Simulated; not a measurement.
# Ge_Si in SiC (F-43m), charge 0, part 2 of 2

Aim: the structure, spin and electronic states of Ge_Si in SiC (F-43m) with charge 0. The model is a cell of 54 host atoms with 1 Si taken out and 1 Ge put in.

Plane-wave PAW DFT, r2SCAN; relaxation and single points of a defect supercell.

So far: Set-up; Relaxation, r2SCAN.

### 3. Single point on the relaxed structure

Level of this step: plane-wave PAW DFT, r2SCAN; single point of a neutral defect supercell on the structure relaxed with r2SCAN; PAW set soft_1.

This run also reports how far each state near the gap is spread.

Contents of q0.point/input.yaml:

```yaml
crystal:
  checkpoint: "../q0.relax.run"
  host: checkpoint
basis:
  ecutwfc: 500
  xc_grid: 2
hamiltonian:
  xc: r2scan
  pseudopotentials: { kind: paw, paw: { folder: soft_1 } }
kpoints:
  mp_grid: { grid: [2, 2, 2], shift: [0.5, 0.5, 0.5] }
scf:
  occupations: { method: fixed }
  max_iter: 80
output:
  forces: true
  eigenvalues: true
  charged_corrections:
    epsilon: 7.06
    static_epsilon: 10.43
    defect_position: [0.333333, 0.666667, 0.666667]
  eigenstates: { localisation: true }
  populations: true
  band_densities: [{ bands: [v1, v1] }, { bands: [c1, c1] }]
  write_density: true
  write_potential: true
  volumetric_format: npy
  elf: true
checkpoint:
  read: "../q0.relax.run"
  write: "../q0.point.run"
  compress: false
  write_wavefunctions: false
  write_every: 100000
```

Started as:

```bash
dft run input.yaml --threads 4 --pin off --max-ram 7536MiB --backend cpu --events-out ev --progress --plain --runs-dir out
```

Numbers of over 12 decimals in the logs are rounded to 6 here.

Output:

```text
[...]
crystal.checkpoint: the structure is that of <dir>, a `relax` run, at its step 5: its result, under r2scan at a charge of 0 e; 54 atoms read, 0 with a starting moment; crystal.structure_sha256 for this input is
[...]
Crystal: 54 atoms, lattice volume = 558.142 Å³
Basis set: ecut = 500 eV, 14163 PW (Γ), exchange–correlation on 144×144×144 points (8 copies of the dense FFT grid, shifted against one another)
Bands: 167, of which v1, the nominal top of the filled ones, is band 113 counted from 1 (112 counted from 0)
Symmetry: 1 space group operations
[...]
k-points: 4 of 8 (time reversal used)
[...]
SCF iter   1: F=—  HF=-27728.349505 eV  |F-HF|=—  |Δ(HF+E_count)|=         —  Δρ=5.58e-7  dr2=1.67e-9  dr2_τ=7.82e-11  ethr=2.34e-12  ⟨swp⟩=3.0  Hψ=1575  notcnv=0
[...]
SCF iter   2: F=-27728.349505 eV  HF=-27728.349505 eV  |F-HF|=3.78e-10  |Δ(HF+E_count)|=  6.62e-10  Δρ=3.57e-7  dr2=6.71e-10  dr2_τ=1.22e-11  ethr=1.00e-12  ⟨swp⟩=7.0  Hψ=2878  notcnv=0
SCF 1 converged in 2 iterations: F = -27728.349505 eV  dr2 = 6.71e-10
[...]
SCF converged after 2 iterations
Free energy (F): -27728.349505 eV
[...]
Internal energy: -27728.349505 eV  (E = F + TS)
E sigma→0 (E₀):  -27728.349505 eV
Fermi energy:    9.422169 eV
[...]
--- Forces (eV/Å), atoms counted from 1 ---
  atom   1  Si     0.00020087     0.00031180    -0.00063142
  atom   2  C     -0.00041036     0.00064482     0.00024992
  [... 15 atoms left out ...]
  atom  18  C     -0.00043836     0.00012470     0.00044060
  [... 10 atoms left out ...]
  atom  29  Si    -0.00010908    -0.00163816     0.00045785
  atom  30  C     -0.00211153     0.00182041    -0.00122137
  [... 2 atoms left out ...]
  atom  33  Si    -0.00063483    -0.00157835     0.00033498
  atom  34  C      0.00306906     0.00426691    -0.00366493
  atom  35  Ge    -0.00018738    -0.00015164    -0.00010543
  atom  36  C      0.00135690     0.00182735     0.00190056
  [... 10 atoms left out ...]
  atom  47  Si    -0.00108440    -0.00121677     0.00009135
  [... 3 atoms left out ...]
  atom  51  Si    -0.00169619    -0.00140863     0.00152831
  [... 1 atom left out ...]
  atom  53  Si    -0.00091049    -0.00127374     0.00027037
  [... 1 atom left out ...]
  max |Σ_I F_I| component: 3.27e-3 eV/Å
--- Band table (eV) ---
[...]
[... further k-points left out ...]
--- Löwdin populations: 54 sites ---
  site symbol       q [e]
     0     Si      2.9492
     1      C      4.9707
  [... 15 atoms left out ...]
    17      C      4.9304
  [... 10 atoms left out ...]
    28     Si      2.9441
    29      C      4.9304
  [... 2 atoms left out ...]
    32     Si      2.9441
    33      C      4.9305
    34     Ge     13.1617
    35      C      4.9303
  [... 10 atoms left out ...]
    46     Si      2.9441
  [... 3 atoms left out ...]
    50     Si      2.9440
  [... 1 atom left out ...]
    52     Si      2.9440
  [... 1 atom left out ...]
  spilling = 0.009507 (of n_electrons = 226.000000)
--- Band densities, each state counted as filled ---
  window                                       electrons  max residual (eV)  cut levels
  bands: [v1, v1]                               2.000000             2.3e-9           1
  bands: [c1, c1]                               2.000000             7.3e-6           0
```

It took 26 s on 4 threads of Arm Neoverse V1, shared host; peak memory 2.5 GiB.

From eigenstates.tsv, first k-point; energies on the run's zero. The participation number counts the atoms that a state is spread over, of 54; bands count from 0.

| spin | band | energy (eV) | occupation | participation | largest share on | share |
| --- | --- | --- | --- | --- | --- | --- |
| both | 107 | 8.667 | 2.00 | 36.9 | C12 | 0.06 |
| both | 108 | 8.767 | 2.00 | 41.5 | C36 | 0.05 |
| both | 109 | 8.882 | 2.00 | 41.1 | C30 | 0.05 |
| both | 110 | 8.882 | 2.00 | 41.1 | C34 | 0.05 |
| both | 111 | 9.422 | 2.00 | 40.1 | C30 | 0.04 |
| both | 112 | 9.422 | 2.00 | 40.1 | C34 | 0.04 |
| both | 113 | 12.353 | 0.00 | 50.1 | Si9 | 0.03 |
| both | 114 | 12.372 | 0.00 | 50.1 | Si11 | 0.03 |
| both | 115 | 12.372 | 0.00 | 50.1 | Si15 | 0.03 |
| both | 116 | 13.093 | 0.00 | 51.8 | Ge35 | 0.03 |
| both | 117 | 13.139 | 0.00 | 51.6 | Si31 | 0.03 |

Under r2SCAN at the first k-point of a 2×2×2 shifted mesh, the highest filled state is spread over 40 of 54 atoms, and the lowest empty one, 2.93 eV above it, is spread over 50 of 54 atoms.

Löwdin populations of the atoms near the centre, and their excess over far atoms of the same element, which can also hold differences between inequivalent host sites (the log counts sites from 0):

| atom | distance from the centre (Å) | electrons | excess |
| --- | --- | --- | --- |
| Ge35 | 0.00 | 13.162 | - |
| C30 | 1.95 | 4.930 | -0.043 |
| C34 | 1.95 | 4.930 | -0.043 |
| C36 | 1.95 | 4.930 | -0.043 |
| C18 | 1.95 | 4.930 | -0.043 |
| Si47 | 3.09 | 2.944 | -0.004 |
| Si51 | 3.09 | 2.944 | -0.004 |
| Si29 | 3.09 | 2.944 | -0.004 |

Smooth density of the highest filled band in the ac plane at fractional y = 0.667, through the centre, with atoms of Si and Ge within 0.45 Å of it.

Ten steps, logarithmic in the rise over the least value, from '0' (0.01 × 1e-2 Å⁻³) to '9' (1.72 × 1e-2 Å⁻³), each cell a mean:
```
44224553343234543332245543
77631213577532113676421235
89863102689864114788742036
89986411579986414689875225
68998752258998642579997523
35899875325899863347999752
22589976630589985213689863
22367876873257775321467764
43235554675313553443135543
77532223566631113676411224
78863114688763014788642025
78986313689975314689864214
58998642479997632579987523
35799863347999862247998741
11478875223689974213789863
22257775322468875322467763
43224554343245654443135543
67531113577522224676411124
78863103688753114788742025
78986312589975314789874214
58998641468997532579987522
35799863135899852347999751
21478875212689874213799873
32257775322367774322478874
```
Columns run along a (9.2 Å), rows up along c (9.2 Å). Atoms in or near the plane, at fractional coordinates: Si at (0.00, 0.00), Si at (0.00, 0.33), Si at (0.00, 0.67), Si at (0.33, 0.00), Si at (0.33, 0.33), Ge at (0.33, 0.67), Si at (0.67, 0.00), Si at (0.67, 0.33), Si at (0.67, 0.67).

Smooth density of the lowest empty band in the ac plane at fractional y = 0.667, through the centre, with atoms of Si and Ge within 0.45 Å of it.

Values in units of 1e-3 Å⁻³, 13 rows by 16 columns, each cell a mean:
```
1.8 5.1 6.5 6.7 7.5 3.6 2.3 4.4 5.4 6.9 5.0 2.3 4.8 4.9 5.1 4.6
2.3 2.9 5.1 5.8 5.6 4.0 1.9 3.0 4.8 5.9 5.2 2.8 3.5 4.8 5.0 4.3
2.5 2.6 2.9 3.0 3.3 2.6 3.0 2.9 2.7 4.3 4.0 2.5 2.7 3.1 4.2 4.3
1.4 1.9 2.4 1.9 2.2 2.8 2.1 2.9 2.3 2.1 2.0 1.7 3.1 2.6 2.1 2.3
1.5 5.0 6.1 6.3 5.4 5.2 2.3 2.8 4.2 6.1 3.7 2.7 7.3 6.7 6.8 5.2
2.9 3.6 7.7 8.9 8.4 4.6 1.6 3.0 5.2 6.9 6.3 2.4 5.7 7.9 7.8 7.2
2.8 1.9 4.0 7.2 8.0 4.5 2.0 2.7 4.5 6.6 5.6 2.6 2.5 4.6 5.9 5.2
1.8 1.7 2.0 2.4 4.9 3.5 1.7 2.5 2.5 4.0 4.3 1.8 2.0 2.3 2.5 3.2
1.2 2.5 3.4 4.3 3.9 1.5 2.0 3.0 3.0 3.0 1.7 1.7 4.2 4.6 4.7 3.0
2.6 3.2 5.6 7.0 8.4 4.5 2.3 4.5 4.7 5.2 4.3 2.2 6.4 7.6 7.7 7.4
3.6 2.2 4.5 7.3 8.1 5.3 2.0 3.1 4.6 5.2 4.3 2.4 3.4 6.4 7.9 6.7
2.9 1.9 2.4 4.2 7.7 5.7 2.7 2.7 3.2 4.4 4.4 3.1 2.9 3.1 5.2 6.4
1.2 2.4 3.2 3.2 2.8 2.0 1.7 2.6 3.2 3.1 1.8 2.1 3.3 2.9 2.5 2.1
```
Columns run along a (9.2 Å), rows up along c (9.2 Å). Atoms in or near the plane, at fractional coordinates: Si at (0.00, 0.00), Si at (0.00, 0.33), Si at (0.00, 0.67), Si at (0.33, 0.00), Si at (0.33, 0.33), Ge at (0.33, 0.67), Si at (0.67, 0.00), Si at (0.67, 0.33), Si at (0.67, 0.67).

ELF in the ac plane at fractional y = 0.667, through the centre, with atoms of Si and Ge within 0.45 Å of it. It is the smooth field of the valence electrons, not physical close to the nuclei.

Ten even steps from '0' (0.07) to '9' (0.87), each cell a mean:
```
22344442221344442222444431
66531012466421013565420024
89962001699962003799840015
89985201589985203689974115
88887532478888633788887525
89878743368889962699789843
58988741126889972379989952
34787641222567862336878852
32343332111333442222444431
66531012322321013565421124
89973001456641003799841015
79986301578874103789974114
88888743588887634788887525
89879973589889953699789843
48988983269989972379989952
34787883335888872336878852
32344442232454542222444431
66531012465421113565420124
89973002699851003799841015
79986302589985203789974114
88888743688888634788887525
89879973599889953699789843
49988983269989972379989952
44787883335887872436878853
```
Columns run along a (9.2 Å), rows up along c (9.2 Å). Atoms in or near the plane, at fractional coordinates: Si at (0.00, 0.00), Si at (0.00, 0.33), Si at (0.00, 0.67), Si at (0.33, 0.00), Si at (0.33, 0.33), Ge at (0.33, 0.67), Si at (0.67, 0.00), Si at (0.67, 0.33), Si at (0.67, 0.67).

From the caveats of place-levels on the r2SCAN run of this state at a 2×2×2 shifted mesh, each cut to its opening words:

- charge 0: its alignment with the host at atomic sites is doubtful: the mean over the far sites moves by +0.0523 eV from their farther parts to their nearer, more than [...]

### 4. Summary of results

```yaml
charge: 0
total_moment: none, the run has no spin polarisation
energy_gained_in_the_first_finished_relaxation_of_this_state_as_set_up: 2.12 eV, from the randomly displaced start
largest_displacement_from_the_ideal_sites: 0.06 Å
neighbours_of_ge35: C 1.95, C 1.95, C 1.95, C 1.95, Si 3.09, Si 3.09, Si 3.09, Si 3.09, Si 3.09, Si 3.09, Si 3.09, Si 3.09, Si 3.09, Si 3.09 Å
move_of_ge35_off_its_site: 0.00 Å
highest_filled_state_at_the_first_k_point: spread over 40 of 54 atoms
lowest_empty_state_at_the_first_k_point: 2.93 eV above it, spread over 50 of 54 atoms
```

In words: At charge 0 the cell relaxes by 2.12 eV from its start (a figure that depends in part on that start) in its first finished relaxation; after the last one (r2SCAN) atoms stand up to 0.06 Å from the ideal sites; at the first k-point the highest filled state is spread over 40 of 54 atoms and the lowest empty one lies 2.93 eV above it. place-levels (r2SCAN) holds charge 0 at 0 μB, and puts (+1/0) at -0.02 eV (with band filling) and (0/−1) at 1.76 eV (with band filling) above the valence top, with a gap of 1.71 eV. The energy fell by 2.124 eV from the randomly displaced start; against the sites as typed, C36 ends farthest off, by 0.06 Å, once the mean shift is taken out. Keep in mind: r2SCAN makes the gap too small and tends to spread out bound carriers.

[Logs are printed without paths, hosts, clocks, repeated set-up lines and the standing remarks that a program may print on its own settings, such as how far it seeks lower states.]

[Hosts, paths, dates, database ids (printed as entryN), source tags and the programs' standing remarks are cut or masked in the printed files.]

[A defect's name tells the site on which it was built; relaxed atoms can leave that site.]

[For some hosts the program warned that the k-mesh of the response run may be too coarse for force constants and the static dielectric constant; such warnings are not shown here.]
